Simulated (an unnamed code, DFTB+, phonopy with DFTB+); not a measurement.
# LiCl (P6_3mc): cheap methods against DFT phonons, part 2 of 5

Aim: how near do cheap force models come to DFT for the phonons of LiCl (P6_3mc)?

unnamed code; DFT LDA, scalar-relativistic, plane waves, PAW (first level; the others are named where they enter).

So far. Step 4 (Relaxing the cell and atoms): Little changed from the start: no atom moved by 0.005 Å and no cell edge by 0.1 %. Step 5 (Tight relaxation): The pressure is down to 0.003 GPa, small enough for phonons.

### Step 6. Linear response in the unnamed code

Linear response needs no supercell and no finite shift, so it serves as the reference. The response to a field is asked too, for the Born charges and infrared strengths. Its interpolated bands hold the LO-TO term, so only solved modes are compared with the displaced cells.

input.yaml reads:

```yaml
crystal:
  lattice:
    - [3.7992773285, -2.8e-09, 0.0]
    - [-1.8996386618, 3.2902706839, 0.0]
    - [0.0, 0.0, 6.0382161444]
  atoms:
    - { symbol: Li, position: [0.6666666667, 0.3333333333, 0.87890838] }
    - { symbol: Li, position: [0.3333333333, 0.6666666667, 0.37890838] }
    - { symbol: Cl, position: [0.6666666667, 0.3333333333, 0.49609262] }
    - { symbol: Cl, position: [0.3333333333, 0.6666666667, 0.99609262] }
kpoints:
  mp_grid: { grid: [6, 6, 4] }
hamiltonian:
  xc: lda
scf:
  occupations: { method: fixed }
output:
  eigenvalues: true
phonons:
  method: dfpt
  dielectric: true
  rigid_motions: translations
  qmesh: [3, 3, 2]
  temperatures: { t_max: 1000, t_step: 50 }
  qpath:
    path:
      - [[0.0, 0.0, 0.0], [0.5, 0.0, 0.0], [0.33333333, 0.33333333, 0.0], [0.0, 0.0, 0.0], [0.0, 0.0, 0.5], [0.5, 0.0, 0.5], [0.33333333, 0.33333333, 0.5], [0.0, 0.0, 0.5]]
      - [[0.5, 0.0, 0.5], [0.5, 0.0, 0.0]]
      - [[0.33333333, 0.33333333, 0.5], [0.33333333, 0.33333333, 0.0]]
    npoints: 12
```

On the command line:

```console
$ dft run input.yaml --threads 2 --pin off --max-ram 5120MiB --backend cpu --events-out ev --progress --plain --runs-dir out
```

Numbers of over 12 decimals in the logs are rounded to 6 here.

The program printed:

```text
Warning: phonons: the dynamical matrix that this run interpolates holds no multipole term above the dipole-dipole one, and a site of this crystal is no centre of inversion, so its interpolated transverse optical and acoustic branches and sound speeds can stay off near Gamma, and the density of states and the thermodynamics with them. What a run solves at a wave vector of phonons.qpoints, Gamma apart, where the deck admits one, is free of this, and under fd what a larger phonons.supercell samples
[...]
Crystal: 4 atoms, lattice volume = 75.482 Å³
Basis set: ecut = 420 eV, 1461 PW (Γ), exchange–correlation on 54×54×96 points (8 copies of the dense FFT grid, shifted against one another)
Bands: 14, of which v1, the nominal top of the filled ones, is band 10 counted from 1 (9 counted from 0)
Symmetry: 12 space group operations
k-points: 47 of 144 (irreducible under 2 space group operations, time reversal used)
[...]
SCF iter   1: F=—  HF=-2498.834308 eV  |F-HF|=—  |Δ(HF+E_count)|=         —  Δρ=6.53e-3  dr2=2.68e-2  ethr=1.77e-3  ⟨swp⟩=4.1  Hψ=2898  notcnv=0  defer=89
[...]
SCF iter   8: F=-2498.817307 eV  HF=-2498.817307 eV  |F-HF|=9.09e-13  |Δ(HF+E_count)|=  1.10e-10  Δρ=7.48e-8  dr2=3.43e-12  ethr=1.00e-12  ⟨swp⟩=6.1  Hψ=3460  notcnv=0
SCF 1 converged in 8 iterations: F = -2498.817307 eV  dr2 = 3.43e-12
[...]
DFPT response loops at Γ: preconditioner auto → none (the input reference at scf.mixing.eps_inf says where Resta's filter doesn't serve); β = 0.50; Broyden in place of MSR1
── the response to a field inside a basis, on 6×6×4 k-points: an SCF that follows is theirs, and a resumed run solves both again ──
Bands: 11, of which v1, the nominal top of the filled ones, is band 10 counted from 1 (9 counted from 0)
k-points: 24 of 144 (irreducible under 4 space group operations, time reversal used)
[...]
Eigensolver: Dense (24 Hₖ)
SCF iter   1: F=—  HF=-2498.815992 eV  |F-HF|=—  |Δ(HF+E_count)|=         —  Δρ=8.25e-5  dr2=6.93e-7  ethr=1.00e-1
[...]
SCF iter   3: F=-2498.815992 eV  HF=-2498.815992 eV  |F-HF|=9.82e-11  |Δ(HF+E_count)|=   4.27e-8  Δρ=9.29e-7  dr2=2.95e-10  ethr=9.47e-10
SCF 1 converged in 3 iterations: F = -2498.815992 eV  dr2 = 2.95e-10
[...]
NSCF: frozen V_eff on 21 k-points
[...]
DFPT response loops at q = (0, 0, -0.5) (fractional): preconditioner auto → Resta (q_TF=auto, 2.187 Å⁻¹)  ε∞=3.2 (no band partly filled); β = 1.00, the filter's whole step (`scf.mixing.beta` (0.50) is not read by the response loops at its default; to damp them type it under 1.00, their step now; it binds the ground state too); Broyden in place of MSR1
[...]
SCF converged after 8 iterations
Free energy (F): -2498.817307 eV
[...]
Internal energy: -2498.817307 eV  (E = F + TS)
E sigma→0 (E₀):  -2498.817307 eV
Fermi energy:    0.208645 eV
[...]
--- Band table (eV; the first three rows and the last of 47) ---
  k-point 0: bands = [... 6 lower, -0.3193, 0.0888, 0.0888, 0.2086, 6.0656, 8.2878, 9.8113, 9.8113]
  k-point 1: bands = [... 6 lower, -0.2620, -0.2505, 0.0265, 0.0265, 6.5199, 8.0879, 9.8217, 9.8217]
  k-point 2: bands = [... 6 lower, -0.1202, -0.1202, -0.1202, -0.1202, 7.4267, 7.4267, 10.0426, 10.0426]
  k-point 46: bands = [... 6 lower, -1.1834, -0.8225, -0.6408, -0.3033, 7.7014, 8.2757, 9.3576, 10.0410]
--- Phonons (Γ-DFPT): 4 representative perturbations + reference, on 47 of 144 k-points (Σ response iterations 14) ---
  k mesh reduced under 2 symmetry operations, with k and −k counted as one. Each operation leaves every solved perturbation unchanged. A smaller set is not considered because the run solves the response to a homogeneous field
  ASR residual: 1.100e-5 → 0.000e0 eV/Å²; symmetrization residual: 8.493e-7 eV/Å²
  ASR residual per site (eV/Å²): 1.10e-5 1.10e-5 7.40e-6 7.40e-6
  Γ frequencies (cm⁻¹): 0.00 0.00 0.00 70.40 70.40 191.32 340.01 359.79 359.79 363.20 363.20 392.04
  ε∞ (high-frequency dielectric tensor):
        2.616596     0.000000     0.000000
        0.000000     2.616596     0.000000
        0.000000     0.000000     2.656529
  ε⁰ (static dielectric tensor: ions relaxed, cell fixed):
        4.271407     0.000000     0.000000
        0.000000     4.271407    -0.000000
        0.000000    -0.000000     4.635397
  ε⁰ − ε∞ (ionic part):
        1.654811     0.000000     0.000000
        0.000000     1.654811    -0.000000
        0.000000    -0.000000     1.978867
  softest optical mode at Γ: 70.40 cm⁻¹; the repairs (sum rule, projections) moved no ω² at Γ by more than (0.91 cm⁻¹)²
  Born effective charges Z* (e; rows j = field, columns β = displacement):
    site 0:
         0.98575    0.00000    0.00000
         0.00000    0.98575    0.00000
         0.00000    0.00000    1.00915
    site 1:
         0.98575    0.00000    0.00000
         0.00000    0.98575    0.00000
         0.00000    0.00000    1.00915
    site 2:
        -0.98575   -0.00000   -0.00000
        -0.00000   -0.98575    0.00000
        -0.00000   -0.00000   -1.00915
    site 3:
        -0.98575   -0.00000   -0.00000
        -0.00000   -0.98575   -0.00000
        -0.00000   -0.00000   -1.00915
  Z* charge neutrality: 1.410e-3 e pre-enforcement
  solved inside a basis spanned on kpoints, on 6×6×4 k-points, its susceptibility summed on 10×10×6: ε∞ is read to err by 5.0e-3, Z* by 8.1e-3 e (field_mesh: kpoints solves on kpoints); Z* is corrected for what the basis lacks
  optical modes at Γ without the LO–TO term, one row a degenerate level:
      ω (cm⁻¹)  modes    IR ((D/Å)²/amu)
         70.40      2             0.0000
        191.32      1             0.0000
        340.01      1             8.0963
        359.79      2             0.0000
        363.20      2            15.4507
        392.04      1             0.0000
  optical modes at Γ + LO–TO along q̂ = [1.0000, 0.0000, 0.0000]:
      ω (cm⁻¹)  modes    IR ((D/Å)²/amu)
         70.40      2             0.0000
        191.32      1             0.0000
        340.01      1             8.0963
        359.79      2             0.0000
        363.20      1             7.7253
        392.04      1             0.0000
        464.05      1             7.7253
  optical modes at Γ + LO–TO along q̂ = [0.0000, 1.0000, 0.0000]:
      ω (cm⁻¹)  modes    IR ((D/Å)²/amu)
         70.40      2             0.0000
        191.32      1             0.0000
        340.01      1             8.0963
        359.79      2             0.0000
        363.20      1             7.7253
        392.04      1             0.0000
        464.05      1             7.7253
  optical modes at Γ + LO–TO along q̂ = [0.0000, 0.0000, 1.0000]:
      ω (cm⁻¹)  modes    IR ((D/Å)²/amu)
         70.40      2             0.0000
        191.32      1             0.0000
        359.79      2             0.0000
        363.20      2            15.4507
        392.04      1             0.0000
        449.14      1             8.0963
--- Phonons (arbitrary-q DFPT): 6 irreducible q on the 3×3×2 mesh ---
  q = [0.0000, 0.0000, 0.0000] (star 1, of the zone-centre solve; hermiticity 4.38e-7, symmetrization 1.14e-7): -0.00 0.00 0.00 70.40 70.40 191.32 340.01 359.79 359.79 363.20 363.20 392.04
  q = [0.0000, 0.0000, -0.5000] (star 1, 4 solved perturbations in 142 linear systems a pass and spin channel, the states on 47 of 144 k-point pairs; hermiticity 3.30e-7, symmetrization 5.56e-8): 51.54 51.54 51.54 51.54 126.77 126.77 361.54 361.54 361.54 361.54 424.56 424.56
  q = [0.0000, 0.3333, 0.0000] (star 6, 12 solved perturbations on 84 of 144 k-point pairs; hermiticity 4.12e-7, symmetrization 2.78e-7): 53.33 74.23 95.40 137.23 143.73 179.38 342.03 355.87 358.16 360.91 392.00 434.78
[...]
sum rule: each row above includes the acoustic sum rule's correction from the zone centre's row sums; it moved no ω² by more than (0.66 cm⁻¹)²
  mesh force constants: q→R imaginary residual 1.29e-16; ASR residual 1.100e-5 → 0.000e0 eV/Å²; symmetrization residual 4.441e-15 eV/Å²
  interpolated dispersion: 112 rows × 12 modes
  density of states and harmonic sums: on the 21×21×10 q-mesh, interpolated from the force constants of a 3×3×2 supercell (with the dipole–dipole term)
  largest difference from the sums on the solved wave vectors: F 4.12e-2 eV, S 5.56e-5 and C_V 1.42e-5 eV/K
  zero-point energy: 0.181634 eV/cell   skipped modes (ω ≤ 0): 3   left out of the sums: 5.67e-5 of the cell's modes: C_V's classical limit lies that fraction below 3 k_B per atom; for a crystal, a wire or a layer, F and S can be off by more, and a phonons.interpolated_qmesh denser along its periods is the remedy for the sampling
```

The job ended after 2 min (2 threads of Intel Xeon Platinum 8488C (Sapphire Rapids), shared host; peak memory 0.62 GiB; 3.9 min of CPU time).

Numbers from this step:

```
sum-rule residual before enforcement                         : 1.10e-5 eV/Å²
miss of the charge sum rule                                  : 0.001410 e
estimated error of the dielectric tensor                     : 0.005008
estimated error of the Born charges                          : 0.008111 e
lowest frequency on the path                                 : 0 cm⁻¹
share of modes beyond 3i cm⁻¹ on the dense interpolated mesh : 0
mean frequency                                               : 244.2 cm⁻¹
Debye temperature (second moment)                            : 520 K
logarithmic mean frequency                                   : 196.5 cm⁻¹
highest optical zone-centre mode (no LO-TO term)             : 392.0 cm⁻¹
lowest optical zone-centre mode                              : 70.4 cm⁻¹
mean high-frequency dielectric constant                      : 2.630
largest Born charge in size (third of the trace)             : 0.9936 e
mean static dielectric constant                              : 4.393
```

Frequencies (cm⁻¹) at each irreducible wavevector; negative means imaginary. Frequencies by wavevector:

```tsv
q (fractions)	star	mode 1	mode 2	mode 3	mode 4	mode 10	mode 11	mode 12
0 0 0	1	0	0	0	70.4	363.2	363.2	392
0 0 -0.5	1	51.54	51.54	51.54	51.54	361.5	424.6	424.6
0 0.3333 0	6	53.33	74.23	95.4	137.2	360.9	392	434.8
0 0.3333 -0.5	6	79.11	79.11	82.67	82.67	359.4	427.1	427.1
0.3333 0.3333 0	2	108.4	114.5	114.5	148.6	371.2	390	390
0.3333 0.3333 -0.5	2	67.74	67.74	131.8	131.8	369.1	405.2	405.2
```

No LO-TO term; unit eigenvectors of the mass-weighted matrix. Modes at Γ, with each element's share of the kinetic energy:

```tsv
mode	frequency (cm⁻¹)	Li %	Cl %
1	0.0	16	84
2	0.0	16	84
3	0.0	16	84
4	70.4	16	84
5	70.4	16	84
6	191.3	2	98
7	340.0	84	16
8	359.8	84	16
9	359.8	84	16
10	363.2	84	16
11	363.2	84	16
12	392.0	98	2
```

Displacements in mode 4 (70.4 cm⁻¹), the largest set to 1:
```
Li1  0.11  0.97  0.00
Li2 -0.11 -0.97  0.00
Cl3 -0.11 -1.00  0.00
Cl4  0.11  1.00  0.00
```

Displacements in mode 6 (191.3 cm⁻¹), the largest set to 1:
```
Li1  0.00  0.00 -0.28
Li2  0.00  0.00  0.28
Cl3  0.00  0.00 -1.00
Cl4  0.00  0.00  1.00
```

Transverse modes. Infrared lines, with heights relative to the strongest:

```tsv
position (cm⁻¹)	label	IR intensity ((D/Å)²/amu), degenerate modes summed, relative
70	E2	0.0
191	B1	0.0
340	A1	52
360	E2	0.0
363	E1	100
392	B1	0.0
```

The lowest mode on the 3×3×2 mesh, acoustic ones at Γ apart, lies at 52 cm⁻¹.

### Step 7. Atoms to rest in the given cell, DFTB+ GFN1-xTB

The cell is kept, and the atoms are brought to rest at this level, so that the force constants belong to its own geometry. Extended tight binding keeps a minimal basis and fitted matrix elements, to save cost against DFT; its parameters were fitted to molecules.

This step: GFN1-xTB tight binding, periodic (DFTB+ 25.1).

relax.py reads:

```python
import os
import numpy as np
from ase.io import read, write
from ase.units import Rydberg
from ase.calculators.dftb import Dftb
from ase.constraints import FixSymmetry
from ase.optimize import BFGS

def calculator(label):
    return Dftb(label=label, directory=label, kpts={'size': (6, 6, 4), 'gamma': True}, Hamiltonian_='xTB', Hamiltonian_Method='GFN1-xTB', Hamiltonian_SCCTolerance=1e-8, Hamiltonian_MaxSCCIterations=200, Hamiltonian_Filling='Fermi { Temperature [K] = 300 }', Hamiltonian_Mixer='Broyden { MixingParameter = 0.1 }')

atoms = read('POSCAR')
atoms.set_constraint(FixSymmetry(atoms))
atoms.calc = calculator('relax')
opt = BFGS(atoms, trajectory='relax.traj')
if not opt.run(fmax=0.002, steps=60):
    raise RuntimeError('relaxation not converged')
print('cell', atoms.cell.cellpar().round(4), 'volume per atom', round(atoms.get_volume() / len(atoms), 4))
atoms.set_constraint()
if not os.environ.get('OMPI_COMM_WORLD_RANK', '0').strip('0'):
    write('POSCAR_relaxed', atoms, format='vasp', direct=True, parallel=False)
```

POSCAR reads:

```
Li Cl
 1.0000000000000000
     3.7992773284863142   -0.0000000028152449    0.0000000000000000
    -1.8996386618050836    3.2902706838990459   -0.0000000000000000
     0.0000000000000000    0.0000000000000000    6.0382161444291045
 Li  Cl 
   2   2
Direct
  0.6666666666666667  0.3333333333333333  0.8789083800075035
  0.3333333333333333  0.6666666666666664  0.3789083800075034
  0.6666666666666667  0.3333333333333333  0.4960926199924966
  0.3333333333333333  0.6666666666666664  0.9960926199924967
```

On the command line:

```console
$ OMP_NUM_THREADS=2 python relax.py
```

The program printed:

```text
[clock times left out]
Step          Energy          fmax
BFGS:    0     -258.604216        0.053776
BFGS:    1     -258.604378        0.051235
BFGS:    2     -258.606061        0.004595
BFGS:    3     -258.606076        0.000447
cell [  3.7993   3.7993   6.0382  90.      90.     120.    ] volume per atom 18.8704
```

Step by step:

```tsv
step	energy less that of the first step (eV)	largest force (eV/Å)
1	0.0000	0.0538
2	-0.0002	0.0512
3	-0.0018	0.0046
4	-0.0019	0.0004
```

The atoms that moved most (Å):

```tsv
atom	dx	dy	dz	length
Li2	0.000	0.000	0.018	0.018
Cl4	0.000	0.000	-0.018	0.018
Li1	0.000	0.000	0.018	0.018
Cl3	0.000	0.000	-0.018	0.018
```

Final coordinates:

```xyz
4
Lattice="3.7993 0.0000 0.0000 -1.8996 3.2903 0.0000 0.0000 0.0000 6.0382" Properties=species:S:1:pos:R:3 pbc="T T T"
Li    1.8996    1.0968    5.3248
Li    0.0000    2.1935    2.3057
Cl    1.8996    1.0968    2.9777
Cl    0.0000    2.1935    5.9968
```

The free energy falls by 0.5 meV an atom, and the optimiser's largest gradient ends at 4.5e-4 eV/Å.

### Step 8. Displaced cells, DFTB+ GFN1-xTB

Moving one atom of a 3×3×2 supercell by 0.02 Å and reading all forces gives a row of force constants; symmetry keeps the number of cells small.

forces.py reads:

```python
import os
import numpy as np
from ase.io import read, write
from ase.units import Rydberg
from ase.calculators.dftb import Dftb
from glob import glob

def calculator(label):
    return Dftb(label=label, directory=label, kpts={'size': (2, 2, 2), 'gamma': True}, Hamiltonian_='xTB', Hamiltonian_Method='GFN1-xTB', Hamiltonian_SCCTolerance=1e-8, Hamiltonian_MaxSCCIterations=200, Hamiltonian_Filling='Fermi { Temperature [K] = 300 }', Hamiltonian_Mixer='Broyden { MixingParameter = 0.1 }')

forces = []
for name in sorted(glob('POSCAR-*')):
    atoms = read(name, format='vasp')
    atoms.calc = calculator(name.replace('POSCAR', 'disp'))
    forces.append(atoms.get_forces())
    print(name, 'energy', round(atoms.get_potential_energy(), 6), 'eV  largest force', round(float(abs(forces[-1]).max()), 5), 'eV/A', flush=True)
np.save('forces.npy', np.array(forces))
```

POSCAR reads:

```
Li Cl
 1.0000000000000000
     3.7992773243517379    0.0000000000000000    0.0000000000000000
    -1.8996386871758690    3.2902706644770192    0.0000000000000000
     0.0000000000000000    0.0000000000000000    6.0382160999999996
 Li  Cl 
   2   2
Direct
  0.6666666666666666  0.3333333333333333  0.8818539000000002
  0.3333333333333333  0.6666666666666666  0.3818539000000000
  0.6666666666666666  0.3333333333333333  0.4931470999999999
  0.3333333333333333  0.6666666666666666  0.9931471000000002
```

displace.py reads:

```python
import phonopy
from phonopy.interface.calculator import read_crystal_structure, write_supercells_with_displacements
cell, info = read_crystal_structure('POSCAR', interface_mode='vasp')
ph = phonopy.Phonopy(cell, supercell_matrix=[3, 3, 2], primitive_matrix='P')
ph.generate_displacements(distance=0.02)
write_supercells_with_displacements('vasp', ph.supercell, ph.supercells_with_displacements)
ph.save('phonopy_disp.yaml')
print(len(ph.supercells_with_displacements), 'displaced supercells of', len(ph.supercell), 'atoms')
```

On the command line:

```console
$ python displace.py
$ OMP_NUM_THREADS=2 python forces.py
```

The program printed:

```text
POSCAR-001 energy -4654.908926 eV  largest force 0.0378 eV/A
POSCAR-002 energy -4654.908929 eV  largest force 0.03449 eV/A
POSCAR-003 energy -4654.908753 eV  largest force 0.04522 eV/A
POSCAR-004 energy -4654.90875 eV  largest force 0.04853 eV/A
```

The largest force components lie between 0.034 and 0.049 eV/Å.

(Part 2 of 5 ends here.)

[Host names and launcher messages were left out of these logs when they were recorded.]

[Logs are printed without paths, hosts, clocks, repeated set-up lines and the standing remarks that a program may print on its own settings, such as how far it seeks lower states.]

[Hosts, paths, dates, database ids (printed as entryN), source tags and the programs' standing remarks are cut or masked in the printed files.]
